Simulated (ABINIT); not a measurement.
## A GW chain in ABINIT: PbI2 (P-3m1)

How does a plane-wave GW calculation on PbI2 (P-3m1) run from the first input to the gap?

Method: PBE and many-body steps on it, plane waves, in ABINIT 10.8.3.

### 1. Starting point

The structure is trigonal, space group P-3m1 (No. 164). Conventional cell: a = 4.555 Å, b = 4.555 Å, c = 6.977 Å, α = 90.00°, β = 90.00°, γ = 120.00°. Nearest to Pb lie 6 I at 3.21 Å. Nearest to I lie 3 Pb at 3.21 Å. Farther neighbours and most contacts between anions are not listed.

The cell and positions come from the Crystallography Open Database and are kept as given unless a step says otherwise. Spin-orbit coupling is left out unless a step names it.

### 2. Ground state

This step: ABINIT 10.8.3; DFT, PBE, plane waves, norm-conserving pseudopotentials.

The ground-state density comes first.

Input file run.abi:

```
acell 3*1.0 Angstrom
rprim 
  4.554999999978 0.000000000005 0.000000000000
  -2.277499999993 3.944745714217 0.000000000000
  0.000000000000 0.000000000000 6.977000000000
ntypat 2
znucl 82 53
natom 3
typat 1 2 2
xred 
  0.000000000000 0.000000000000 0.000000000000
  0.333333333333 0.666666666667 0.265000000000
  0.666666666667 0.333333333333 0.735000000000
pp_dirpath "pseudos"
pseudos "Pb.upf, I.upf"
ecut 34
ngkpt 3 3 4
nshiftk 1
shiftk 0 0 0
kptopt 1
chksymbreak 0
nband 41
occopt 1
tolvrs 1e-08
nstep 60
prtwf 0
optforces 0
optstress 0
indata_prefix "in"
outdata_prefix "out"
tmpdata_prefix "tmp"
```

Launch:

```bash
$ OMP_NUM_THREADS=1 mpirun -n 8 abinit run.abi > log
```

Numbers of over 12 decimals in the logs are rounded to 6 here.

Log:

```text
.Version 10.8.3 of ABINIT. v10.8.2 released Aug 2026.

 Symmetries : space group P-3 m 1 (#164); Bravais hP (primitive hexag.)
================================================================================
 Values of the parameters that define the memory need of the present run
     intxc =       0    ionmov =       0      iscf =       7    lmnmax =       8
     lnmax =       8     mgfft =      72  mpssoang =       4    mqgrid =    3461
     natom =       3  nloc_mem =       1    nspden =       1   nspinor =       1
    nsppol =       1      nsym =      12    n1xccc =    2501    ntypat =       2
    occopt =       1   xclevel =       2
-    mband =          41        mffmem =           1         mkmem =           2
       mpw =        8022          nfft =      165888          nkpt =          10
================================================================================
  Rough estimation (10% accuracy) of disk space for files :
================================================================================

--------------------------------------------------------------------------------
------------- Echo of variables that govern the present computation ------------
--------------------------------------------------------------------------------
 -outvars: echo values of preprocessed input variables --------
            acell      1.8897261259E+00  1.8897261259E+00  1.8897261259E+00 Bohr

      chksymbreak           0
             ecut      3.40000000E+01 Hartree
-          fftalg         312

              ixc     -101130
              kpt      0.00000000E+00  0.00000000E+00  0.00000000E+00
                       3.33333333E-01  0.00000000E+00  0.00000000E+00
                       3.33333333E-01  3.33333333E-01  0.00000000E+00
                       0.00000000E+00  0.00000000E+00  2.50000000E-01
                       3.33333333E-01  0.00000000E+00  2.50000000E-01
                      -3.33333333E-01  0.00000000E+00  2.50000000E-01
                       3.33333333E-01  3.33333333E-01  2.50000000E-01
                       0.00000000E+00  0.00000000E+00  5.00000000E-01
                       3.33333333E-01  0.00000000E+00  5.00000000E-01
                       3.33333333E-01  3.33333333E-01  5.00000000E-01
         kptrlatt        3    0    0      0    3    0      0    0    4
          kptrlen      2.58231075E+01
P           mkmem           2
            natom           3
            nband          41
            ngfft          48      48      72
             nkpt          10
            nstep          60
             nsym          12
           ntypat           2
              occ      2.000000  2.000000  2.000000  2.000000  2.000000  2.000000
                       2.000000  2.000000  2.000000  2.000000  2.000000  2.000000
                       2.000000  2.000000  2.000000  2.000000  2.000000  2.000000
                       2.000000  2.000000  2.000000  2.000000  2.000000  2.000000
                       2.000000  2.000000  2.000000  2.000000  2.000000  2.000000
                       2.000000  2.000000  2.000000  2.000000  2.000000  2.000000
                       0.000000  0.000000  0.000000  0.000000  0.000000
        optforces           0
        optstress           0
            prtwf           0
            rprim      4.5550000000E+00  5.0000000000E-12  0.0000000000E+00
                      -2.2775000000E+00  3.9447457142E+00  0.0000000000E+00
[...]
spgroup         164

           tolvrs      1.00000000E-08

             xred      0.0000000000E+00  0.0000000000E+00  0.0000000000E+00
[...]
znucl       82.00000   53.00000

================================================================================

 chkinp: Checking input parameters for consistency.

================================================================================
== DATASET  1 ==================================================================
-   mpi_nproc: 8, omp_nthreads: 1 (-1 if OMP is not activated)
-    --> not optimal distribution: autoparal keyword recommended in input file <--

--- !DatasetInfo
iteration_state: {dtset: 1, }
dimensions: {natom: 3, nkpt: 10, mband: 41, nsppol: 1, nspinor: 1, nspden: 1, mpw: 8022, }
cutoff_energies: {ecut:  34.0, pawecutdg:  -1.0, }
electrons: {nelect:   7.20000000E+01, charge:   0.00000000E+00, occopt:   1.00000000E+00, tsmear:   1.00000000E-02, }

 Real(R)+Recip(G) space primitive vectors, cartesian coordinates (Bohr,Bohr^-1):
 R(1)=  8.6077025  0.0000000  0.0000000  G(1)=  0.1161750  0.0670737  0.0000000
 R(2)= -4.3038513  7.4544890  0.0000000  G(2)=  0.0000000  0.1341474  0.0000000
 R(3)=  0.0000000  0.0000000 13.1846192  G(3)=  0.0000000  0.0000000  0.0758460
 Unit cell volume ucvol=  8.4600459E+02 bohr^3
 Angles (23,13,12)=  9.00000000E+01  9.00000000E+01  1.20000000E+02 degrees

 getcut: wavevector=  0.0000  0.0000  0.0000  ngfft=  48  48  72
         ecut(hartree)=     34.000   => boxcut(ratio)=   2.08046

--- Pseudopotential description ------------------------------------------------
- Pb Generated using ONCVPSP code by D. R. Hamann
- 82.00000  22.00000  220131                  znucl, zion, pspdat
12 -101130 3 -1 1692                          pspcod,pspxc,lmax,lloc,mmax
     nproj     2     2     2     1
  pspatm : epsatm=   27.21822286
         --- l  ekb(1:nproj) -->
[...]
3    9.337611
 pspatm: atomic psp has been read  and splines computed

- I Generated using ONCVPSP code by D. R. Hamann
- 53.00000  25.00000  220131                  znucl, zion, pspdat
12 -101130 3 -1 1188                          pspcod,pspxc,lmax,lloc,mmax
     nproj     2     2     2     2
  pspatm : epsatm=   25.72445091
         --- l  ekb(1:nproj) -->
[...]
pspatm: atomic psp has been read  and splines computed

   5.66403298E+03                                ecore*ucvol(ha*bohr**3)
--------------------------------------------------------------------------------

_setup2: Arith. and geom. avg. npw (full set) are    8005.694    8005.687

================================================================================

--- !BeginCycle
iteration_state: {dtset: 1, }
solver: {iscf: 7, nstep: 60, nline: 4, wfoptalg: 0, }
tolerances: {tolvrs: 1.00E-08, }

     iter   Etot(hartree)      deltaE(h)  residm     vres2
 ETOT  1  -833.17011746263    -8.332E+02 9.715E-01 4.782E+02
 ETOT  2  -834.89802061943    -1.728E+00 4.525E-03 2.300E+01
 ETOT  3  -834.90237222769    -4.352E-03 1.840E-03 3.465E+00
 ETOT  4  -834.90314390228    -7.717E-04 2.371E-04 5.054E-01
 ETOT  5  -834.90319980005    -5.590E-05 1.903E-04 4.996E-02
 ETOT  6  -834.90320131218    -1.512E-06 4.015E-05 8.864E-03
 ETOT  7  -834.90320160464    -2.925E-07 4.655E-05 1.536E-03
 ETOT  8  -834.90320167308    -6.844E-08 9.349E-06 1.570E-04
 ETOT  9  -834.90320168012    -7.038E-09 1.202E-05 1.379E-05
 ETOT 10  -834.90320168058    -4.657E-10 2.304E-06 1.395E-07
 ETOT 11  -834.90320168055     2.956E-11 3.107E-06 2.844E-09

 At SCF step   11       vres2   =  2.84E-09 < tolvrs=  1.00E-08 =>converged.

--- !ResultsGS
iteration_state: {dtset: 1, }
comment   : Summary of ground state results
lattice_vectors:
- [  8.6077025,   0.0000000,   0.0000000, ]
- [ -4.3038513,   7.4544890,   0.0000000, ]
- [  0.0000000,   0.0000000,  13.1846192, ]
lattice_lengths: [   8.60770,    8.60770,   13.18462, ]
lattice_angles: [ 90.000,  90.000, 120.000, ] # degrees, (23, 13, 12)
lattice_volume:   8.4600459E+02
convergence: {deltae:  2.956E-11, res2:  2.844E-09, residm:  3.107E-06, diffor:  0.000E+00, }
etotal    :  -8.34903202E+02
entropy   :   0.00000000E+00
fermie    :   1.45742009E-01
cartesian_stress_tensor: null
pressure_GPa: null
xred      :
- [  0.0000E+00,   0.0000E+00,   0.0000E+00, Pb]
- [  3.3333E-01,   6.6667E-01,   2.6500E-01,  I]
- [  6.6667E-01,   3.3333E-01,   7.3500E-01,  I]
cartesian_forces: null
force_length_stats: {min: null, max: null, mean: null, }

 Integrated electronic density in atomic spheres:
 ------------------------------------------------
 Atom  Sphere_radius  Integrated_density
[...]
2        2.00000         20.72757426
    3        2.00000         20.72757426
================================================================================

 ----iterations are completed or convergence reached----

 Mean square residual over all n,k,spin=   96.952E-10; max=  31.074E-07
 reduced coordinates (array xred) for    3 atoms
       0.000000000000      0.000000000000      0.000000000000
       0.333333333333      0.666666666667      0.265000000000
       0.666666666667      0.333333333333      0.735000000000
 rms dE/dt=  0.0000E+00; max dE/dt=  0.0000E+00; dE/dt below (all hartree)
    1       0.000000000000      0.000000000000      0.000000000000
    2       0.000000000000      0.000000000000      0.000000000000
    3       0.000000000000      0.000000000000      0.000000000000

 cartesian coordinates (angstrom) at end:
    1      0.000000     0.000000     0.000000
    2     -2.67e-12     2.629830     1.848905
    3      2.277500     1.314915     5.128095
 length scales=  1.889726125908  1.889726125908  1.889726125908 bohr
              =  1.000000000000  1.000000000000  1.000000000000 angstroms
 prteigrs : about to open file out_EIG
 Fermi (or HOMO) energy (hartree) =   0.14574   Average Vxc (hartree)=  -0.31566
 Eigenvalues (hartree) for nkpt=  10  k points:
 kpt#   1, nband= 41, wtk=  0.02778, kpt=  0.0000  0.0000  0.0000 (reduced coord)
  -6.29121   -6.29118   -4.96336   -4.33295   -4.33292   -4.33264   -4.33264   -4.33261
  -4.33261   -2.82076   -2.82052   -2.82052   -1.46207   -1.46197   -1.46197   -1.46084
  -1.46084   -1.46049   -1.46049   -1.45981   -1.45926   -1.45926   -0.44671   -0.44671
  -0.44633   -0.44594   -0.44594   -0.30387   -0.27665   -0.10757    0.10345    0.10829
   0.10829    0.11160    0.11160    0.11956    0.23685    0.26997    0.26997    0.38184
   0.42296
 prteigrs : prtvol=0 or 1, do not print more k-points.

--- !EnergyTerms
iteration_state     : {dtset: 1, }
comment             : Components of total free energy in Hartree
kinetic             :  2.68706956003784E+02
hartree             :  3.12403015620962E+02
xc                  : -1.13202460945238E+02
Ewald energy        : -3.64183929011416E+02
psp_core            :  6.69503811814990E+00
local_psp           : -9.46641846907072E+02
non_local_psp       :  1.32002544027970E+00
total_energy        : -8.34903201680551E+02
total_energy_eV     : -2.27188734989357E+04
band_energy         : -1.37958410183035E+02

== END DATASET(S) ==============================================================
================================================================================

 -outvars: echo values of variables after computation  --------
           etotal     -8.3490320168E+02
            nband          41
             nkpt          10
          spgroup         164
 [... the other variables as echoed above ...]

 Calculation completed.
```

It took 29 s on 8 MPI ranks of Arm Neoverse V2, shared host; peak memory 0.8 GiB; 3.8 min of CPU time.

This step gave:

```yaml
total_energy: -22718.8735 eV
gap: 2.234 eV
k_of_the_valence_top: 0, 0, 0.5
k_of_the_conduction_bottom: 0, 0, 0.5
least_direct_gap: 2.234 eV
```

The gap is direct, at (0.000, 0.000, 0.500).

(Continued in part 2 of 3.)

[Paths, hosts, dates, memory and timing lines, banners, echoed tables and standing remarks are left out of the program output.]

[Logs are printed without paths, hosts, clocks, repeated set-up lines and the standing remarks that a program may print on its own settings, such as how far it seeks lower states.]

[Runs of the session that timed out or met a known fault of the program may be left out.]

[Hosts, paths, dates, database ids (printed as entryN), source tags and the programs' standing remarks are cut or masked in the printed files.]

[G0W0 gaps are taken among the corrected bands and points alone; a level outside them can change the order at an edge.]

[Where the unnamed code stands beside ABINIT at settings called matched, ABINIT's density can come from a denser mesh and the files from another edition; pairs whose starting gaps differed by over 0.03 eV were left out, so agreement reads better than it is.]
